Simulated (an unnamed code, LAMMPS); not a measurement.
**A ladder of settings on glassy 44SiO2-26Al2O3-15K2O-15CaO (mol %) (91 atoms)**

One fixed geometry of glassy 44SiO2-26Al2O3-15K2O-15CaO (mol %) (91 atoms) is solved on a ladder of settings. A setting counts as converged where the r.m.s. difference of forces stays under 1 % of the r.m.s. force.

Program: the unnamed code. Level of theory: Kohn-Sham DFT, PBE, PAW (set soft_2), plane waves. Results are calculated unless marked as measured.

Most raw output is cut from this account.

## 1. Starting point

The cell holds 91 atoms: 12 Si, 14 Al, 8 K, 4 Ca and 53 O. Its edges and angles: a = 10.728 Å, b = 10.728 Å, c = 10.728 Å, α = 90.0°, β = 90.0°, γ = 90.0°. 91 atoms (12 Si, 14 Al, 8 K, 4 Ca, 53 O) placed at random at 2.68 g/cm³, melted at 4000 K for 10 ps at fixed volume with the Morse and Coulomb pair potential with partial charges (Pedone, Malavasi, Menziani, Cormack and Segre, J. Phys. Chem. B 110, 11780 (2006)). Quenched from 4000 K to 300 K at 25 K/ps and fixed volume, held 10 ps at zero pressure, then minimised at fixed cell.

Before any run, some limits are plain. The quench rate of 25 K/ps is many orders above laboratory rates, so the cell is likely richer in defects and strain than a real sample. The starting topology of bonds comes from the classical model, and needn't be the one that DFT or experiment would give. The Brillouin zone is sampled at Γ only, in a cell whose shortest periodic width is 11 Å.

## 2. The classical run that made the cell

A classical potential supplies the starting structure, since it reaches far longer times than DFT.

This step: classical MD, Morse and Coulomb pair potential with partial charges (Pedone, Malavasi, Menziani, Cormack and Segre, J. Phys. Chem. B 110, 11780 (2006)) (LAMMPS 22 Jul 2025 - Update 4).

in.lmp

```
# melt-quench of Si12Al14K8Ca4O53
units metal
atom_style charge
boundary p p p
region box block 0 10.8062 0 10.8062 0 10.8062
create_box 5 box
mass 1 28.0850   # Si
mass 2 26.9815   # Al
mass 3 39.0983   # K
mass 4 40.0780   # Ca
mass 5 15.9990   # O
create_atoms 1 random 12 589286 NULL overlap 1.5 maxtry 2000
create_atoms 2 random 14 589293 NULL overlap 1.5 maxtry 2000
create_atoms 3 random 8 589300 NULL overlap 1.5 maxtry 2000
create_atoms 4 random 4 589307 NULL overlap 1.5 maxtry 2000
create_atoms 5 random 53 589314 NULL overlap 1.5 maxtry 2000
pair_style hybrid/overlay pedone 5.5 coul/long 8.0
pair_coeff * * coul/long
pair_coeff 1 5 pedone 0.340554 2.006700 2.100000 1   # Si-O
pair_coeff 2 5 pedone 0.361581 1.900442 2.164818 0.9   # Al-O
pair_coeff 3 5 pedone 0.011612 2.062605 3.305308 5   # K-O
pair_coeff 4 5 pedone 0.030211 2.241334 2.923245 5   # Ca-O
pair_coeff 5 5 pedone 0.042395 1.379316 3.618701 22   # O-O
set type 1 charge 2.4
set type 2 charge 1.8
set type 3 charge 0.6
set type 4 charge 1.2
set type 5 charge -1.2
kspace_style pppm 1.0e-4
neigh_modify delay 0 every 1 check yes
thermo_style custom step time temp pe press density
thermo_modify norm yes
timestep 0.002
thermo 100
# [... 18 lines left out ...]
thermo 1666
fix md all npt temp 300 300 0.2 iso 0 0 2
run 5000 post no
unfix md
thermo 100
min_style cg
minimize 0 1e-3 2000 20000
write_dump all custom glass.dump id type xs ys zs modify sort id
```

The run is started by

```sh
> lmp -in in.lmp -log none -nocite
```

## 3. Plane-wave single point

This run is the reference for what follows, at a cutoff of 420 eV.

input.yaml

```yaml
crystal:
  lattice:
    - [10.72837, 0.0, 0.0]
    - [0.0, 10.72837, 0.0]
    - [0.0, 0.0, 10.72837]
  atoms:
    - { symbol: Si, position: [0.75424, 0.94328, 0.41894] }
    - { symbol: Si, position: [0.40684, 0.68979, 0.11791] }
    - { symbol: Si, position: [0.65031, 0.70459, 0.29351] }
    - { symbol: Si, position: [0.23099, 0.1676, 0.5907] }
    - { symbol: Si, position: [0.19665, 0.69746, 0.77035] }
    - { symbol: Si, position: [0.54456, 0.79914, 0.89134] }
    - { symbol: Si, position: [0.52543, 0.12792, 0.09518] }
    - { symbol: Si, position: [0.62166, 0.3663, 0.93613] }
    - { symbol: Si, position: [0.13231, 0.65732, 0.22592] }
    - { symbol: Si, position: [0.4289, 0.38057, 0.50892] }
    - { symbol: Si, position: [0.79833, 0.04188, 0.0282] }
    - { symbol: Si, position: [0.12145, 0.40316, 0.06399] }
    - { symbol: Al, position: [0.74301, 0.54159, 0.50911] }
    - { symbol: Al, position: [0.81233, 0.38673, 0.71239] }
    - { symbol: Al, position: [0.36548, 0.49111, 0.91245] }
    - { symbol: Al, position: [0.96403, 0.90223, 0.20564] }
    - { symbol: Al, position: [0.56402, 0.57304, 0.69242] }
    - { symbol: Al, position: [0.79354, 0.75717, 0.62266] }
    - { symbol: Al, position: [0.82719, 0.36306, 0.31654] }
    - { symbol: Al, position: [0.60363, 0.19713, 0.36446] }
    - { symbol: Al, position: [0.9378, 0.63226, 0.842] }
    - { symbol: Al, position: [0.85139, 0.49154, 0.06549] }
    - { symbol: Al, position: [0.96971, 0.29271, 0.50956] }
    - { symbol: Al, position: [0.79801, 0.761, 0.04655] }
    - { symbol: Al, position: [0.03868, 0.59461, 0.51716] }
    - { symbol: Al, position: [0.00535, 0.17284, 0.20633] }
    - { symbol: K, position: [0.08177, 0.92488, 0.4795] }
    - { symbol: K, position: [0.35792, 0.67493, 0.45071] }
    - { symbol: K, position: [0.30249, 0.0244, 0.28489] }
    - { symbol: K, position: [0.99346, 0.95945, 0.7404] }
    - { symbol: K, position: [0.15217, 0.40351, 0.73361] }
    - { symbol: K, position: [0.68301, 0.10201, 0.69104] }
    - { symbol: K, position: [0.49207, 0.89252, 0.56944] }
    - { symbol: K, position: [0.19375, 0.90018, 0.01909] }
    - { symbol: Ca, position: [0.17666, 0.37022, 0.34879] }
    - { symbol: Ca, position: [0.34243, 0.02326, 0.82881] }
    - { symbol: Ca, position: [0.94539, 0.23295, 0.86836] }
    - { symbol: Ca, position: [0.54012, 0.4389, 0.21166] }
    - { symbol: O, position: [0.12971, 0.66442, 0.63587] }
    - { symbol: O, position: [0.31466, 0.29571, 0.56619] }
    - { symbol: O, position: [0.43222, 0.78035, 0.00333] }
    - { symbol: O, position: [0.8015, 0.90258, 0.55505] }
    - { symbol: O, position: [0.8211, 0.40223, 0.47186] }
    - { symbol: O, position: [0.6624, 0.57671, 0.37036] }
    - { symbol: O, position: [0.73241, 0.32146, 0.84685] }
    - { symbol: O, position: [0.87098, 0.93732, 0.32942] }
    - { symbol: O, position: [0.52606, 0.91658, 0.80664] }
    - { symbol: O, position: [0.65895, 0.05384, 0.0798] }
    - { symbol: O, position: [0.40834, 0.06672, 0.03341] }
    - { symbol: O, position: [0.11849, 0.63634, 0.37328] }
    - { symbol: O, position: [0.8866, 0.14942, 0.09598] }
    - { symbol: O, position: [0.23146, 0.40186, 0.96532] }
    - { symbol: O, position: [0.45788, 0.49996, 0.59115] }
    - { symbol: O, position: [0.90165, 0.26262, 0.655] }
    - { symbol: O, position: [0.12085, 0.28227, 0.15598] }
    - { symbol: O, position: [0.68385, 0.07131, 0.42142] }
    - { symbol: O, position: [0.51447, 0.69528, 0.22338] }
    - { symbol: O, position: [0.50557, 0.42324, 0.86069] }
    - { symbol: O, position: [0.65657, 0.83371, 0.37144] }
    - { symbol: O, position: [0.8633, 0.74624, 0.76] }
    - { symbol: O, position: [0.75461, 0.71518, 0.19307] }
    - { symbol: O, position: [0.08856, 0.6798, 0.8727] }
    - { symbol: O, position: [0.10717, 0.18874, 0.51011] }
    - { symbol: O, position: [0.1345, 0.5241, 0.15606] }
    - { symbol: O, position: [0.69218, 0.45763, 0.03335] }
    - { symbol: O, position: [0.54476, 0.67228, 0.81378] }
    - { symbol: O, position: [0.38282, 0.42683, 0.37123] }
    - { symbol: O, position: [0.19457, 0.15337, 0.73412] }
    - { symbol: O, position: [0.03922, 0.76347, 0.18904] }
    - { symbol: O, position: [0.86811, 0.91137, 0.07308] }
    - { symbol: O, position: [0.8816, 0.46806, 0.21724] }
    - { symbol: O, position: [0.05722, 0.43509, 0.51245] }
    - { symbol: O, position: [0.07049, 0.02475, 0.21174] }
    - { symbol: O, position: [0.2404, 0.83701, 0.77243] }
    - { symbol: O, position: [0.69138, 0.2989, 0.27767] }
    - { symbol: O, position: [0.69559, 0.47964, 0.65912] }
    - { symbol: O, position: [0.66823, 0.80223, 0.97019] }
    - { symbol: O, position: [0.92173, 0.49367, 0.7632] }
    [... 7 atom lines left out ...]
    - { symbol: O, position: [0.50108, 0.15129, 0.24247] }
    - { symbol: O, position: [0.41068, 0.55172, 0.06175] }
    - { symbol: O, position: [0.86968, 0.63086, 0.98837] }
    - { symbol: O, position: [0.30374, 0.05072, 0.54094] }
    - { symbol: O, position: [0.98533, 0.40254, 0.00141] }
    - { symbol: O, position: [0.94674, 0.25004, 0.33784] }
kpoints:
  mp_grid: { grid: [1, 1, 1] }
hamiltonian:
  xc: pbe
scf:
  occupations: { method: fermi_dirac, width: 0.025 }
output:
  forces: true
  stress: true
  populations: intrinsic
  dos:
    method: { smearing: { sigma: 0.08 } }
    de: 0.1
    projected: { site_lists: { Al: [Al], Ca: [Ca], K: [K], O: [O], Si: [Si] } }
  eigenvalues: true
  write_density: true
  write_potential: true
  volumetric_format: npy
```

The run is started by

```sh
> dft run input.yaml --threads 4 --pin off --max-ram 8192MiB --backend cpu --events-out ev --progress --plain --runs-dir out
```

Elapsed: 65 s, on 4 threads of Arm Neoverse N1, shared host; peak memory 1.5 GiB; 2.3 min of CPU time.

The run gave:

```yaml
free_energy: -64909.9743 eV
free_energy_per_atom: -713.2964 eV/atom
scf_cycles: 9
pressure: 7.288 GPa
r_m_s_force_component: 0.786 eV/Å
longest_force: 3.288 eV/Å
fermi_energy: 6.315 eV
spacing_of_highest_filled_and_lowest_empty_level: 3.278 eV
```

The r.m.s. force component of 0.79 eV/Å and the pressure of 7.3 GPa set the scale for the differences below.

## 4. Support functions low

The cell is solved in localised support functions.

This step: Kohn-Sham DFT, PBE, PAW (set soft_2), localised support functions (low) (unnamed code).

input.yaml, the sections that differ from step 3:

```yaml
scf:
  occupations: { method: fermi_dirac, width: 0.025 }
  eigensolver: { kind: { support_functions: { accuracy: low } } }
  max_iter: 150
output:
  forces: true
  stress: true
  populations: true
  dos:
    method: { smearing: { sigma: 0.08 } }
    de: 0.1
    projected: { site_lists: { Al: [Al], Ca: [Ca], K: [K], O: [O], Si: [Si] } }
  eigenvalues: true
# crystal, kpoints, hamiltonian: as in step 3
```

Run time: 4.2 min. Hardware: 4 threads; peak memory 2.8 GiB.

The program notes that the band table was not solved further than the SCF left it and it switched symmetry off.

Keys that differ from the reference: support_functions.accuracy = "low" and scf.max_iter = 150.

Forces differ from the reference by 0.80 meV/Å r.m.s., 0.10 % of their size, well within a tolerance of 1 %; the energy by -4.4 meV/atom. It took 4.2 min and 12 cycles; the reference's time can't be set against it, since the two runs asked for unlike analyses.

## 5. Norm-conserving potentials (1240 eV)

The potentials are swapped, which tests an error that a higher cutoff doesn't remove. Both sets freeze the same number of core electrons. Besides, the cutoff goes from 420 to 1240 eV.

This step: Kohn-Sham DFT, PBE, norm-conserving pseudopotentials, plane waves (unnamed code).

input.yaml, the sections that differ from step 4:

```yaml
hamiltonian:
  xc: pbe
  pseudopotentials: { kind: nc }
scf:
  occupations: { method: fermi_dirac, width: 0.025 }
output:
  forces: true
  stress: true
  populations: intrinsic
  dos:
    method: { smearing: { sigma: 0.1 } }
    de: 0.1
    projected: { site_lists: { Al: [Al], Ca: [Ca], K: [K], O: [O], Si: [Si] } }
  eigenvalues: true
# crystal, kpoints: as in step 4
```

Elapsed: 3 min, on 4 threads; peak memory 5.5 GiB.

Forces differ from the reference by 13 meV/Å r.m.s., 1.7 % of their size; the pressure by -0.044 GPa. It took 3 min and 13 cycles; the reference's time can't be set against it, since the two runs asked for unlike analyses.

## 6. Cutoff 300 eV

A lower cutoff means fewer plane waves; the question is what that does to the forces. It goes from 420 to 300 eV.

This step: Kohn-Sham DFT, PBE, PAW (set soft_2), plane waves (unnamed code).

input.yaml, the sections that differ from step 5:

```yaml
hamiltonian:
  xc: pbe
output:
  forces: true
  stress: true
  populations: true
  dos:
    method: { smearing: { sigma: 0.08 } }
    de: 0.1
    projected: { site_lists: { Al: [Al], Ca: [Ca], K: [K], O: [O], Si: [Si] } }
  eigenvalues: true
basis:
  ecutwfc: "300 eV"
# crystal, kpoints, scf: as in step 5
```

It took 72 s on 4 threads; peak memory 1.1 GiB; 91 s of CPU time.

The program notes that the cutoff lies under the one recommended for these potentials.

Forces differ from the reference by 29 meV/Å r.m.s., 3.7 % of their size, over a tolerance of 1 %; the energy by +271 meV/atom, the pressure by +0.11 GPa and the gap by -0.025 eV. The setting is coarser than the default on purpose.

## 7. Functional r2SCAN (500 eV)

The meta-GGA r2SCAN uses the kinetic energy density as well as the density and its gradient. Besides, the cutoff goes from 420 to 500 eV.

This step: Kohn-Sham DFT, r2SCAN, PAW (set soft_2), plane waves (unnamed code).

input.yaml, the sections that differ from step 6:

```yaml
hamiltonian:
  xc: r2scan
output:
  forces: true
  stress: true
  populations: true
  dos:
    method: { smearing: { sigma: 0.15 } }
    de: 0.1
    projected: { site_lists: { Al: [Al], Ca: [Ca], K: [K], O: [O], Si: [Si] } }
  eigenvalues: true
# crystal, kpoints, scf: as in step 6
# basis: removed
```

Run time: 2 min. Hardware: 4 threads; peak memory 3.2 GiB.

Forces differ from the reference by 124 meV/Å r.m.s., 16 % of their size; the pressure by -4.2 GPa and the gap by +0.51 eV. It took 2 min and 9 cycles; the reference's time can't be set against it, since the two runs asked for unlike analyses.

## 8. Changed: scf.initial_density.chi_scale = 0.1

Changed here: scf.initial_density.chi_scale = 0.1.

This step: Kohn-Sham DFT, PBE, PAW (set soft_2), plane waves (unnamed code).

input.yaml, the sections that differ from step 7:

```yaml
hamiltonian:
  xc: pbe
scf:
  occupations: { method: fermi_dirac, width: 0.025 }
  initial_density: { chi_scale: 0.1 }
output:
  forces: true
  stress: true
  populations: intrinsic
  dos:
    method: { smearing: { sigma: 0.1 } }
    de: 0.1
    projected: { site_lists: { Al: [Al], Ca: [Ca], K: [K], O: [O], Si: [Si] } }
  eigenvalues: true
# crystal, kpoints: as in step 7
```

It took 47 s on 4 threads; peak memory 1.5 GiB; 3 min of CPU time.

Forces differ from the reference by 0.015 meV/Å r.m.s., 0.002 % of their size, well within a tolerance of 1 %.

## 9. Cost against change

Differences are against the plane-wave reference (Kohn-Sham DFT, PBE, PAW (set soft_2), plane waves), whose r.m.s. force component is 0.786 eV/Å. Energies are set beside the reference only for runs with its functional, potentials and electron count. The program adds a Pulay correction for the finite basis to its stress, so pressure follows the cutoff otherwise than in a code without one. Times are for 4 threads of Arm Neoverse N1, shared host. The reference's time includes grids, which some other runs skip.

```
                                 run  Δ force, r.m.s. (meV/Å)  share of r.m.s. force (%)  Δ energy (meV/atom)  Δ pressure (GPa)  Δ gap (eV)  cycles     time  host memory (GiB)
                           reference                        -                          -                    -                 -           -       9     65 s                1.5
               support functions low                    0.802                      0.102                -4.39            0.0078           0      12  4.2 min                2.8
norm-conserving potentials (1240 eV)                     13.3                       1.69                    -           -0.0445      0.0029      13    3 min                5.5
                       cutoff 300 eV                     28.8                       3.66                  271             0.113     -0.0248      10     72 s                1.1
          functional r2SCAN (500 eV)                      124                       15.8                    -             -4.18       0.511       9    2 min                3.2
 scf.initial_density.chi_scale = 0.1                    0.015                      0.002                    0                 0           0      14     47 s                1.5
```

(Part 1 of 2 ends here.)

[Logs are printed without paths, hosts, clocks, repeated set-up lines and the standing remarks that a program may print on its own settings, such as how far it seeks lower states.]

[Hosts, paths, dates, database ids (printed as entryN), source tags and the programs' standing remarks are cut or masked in the printed files.]
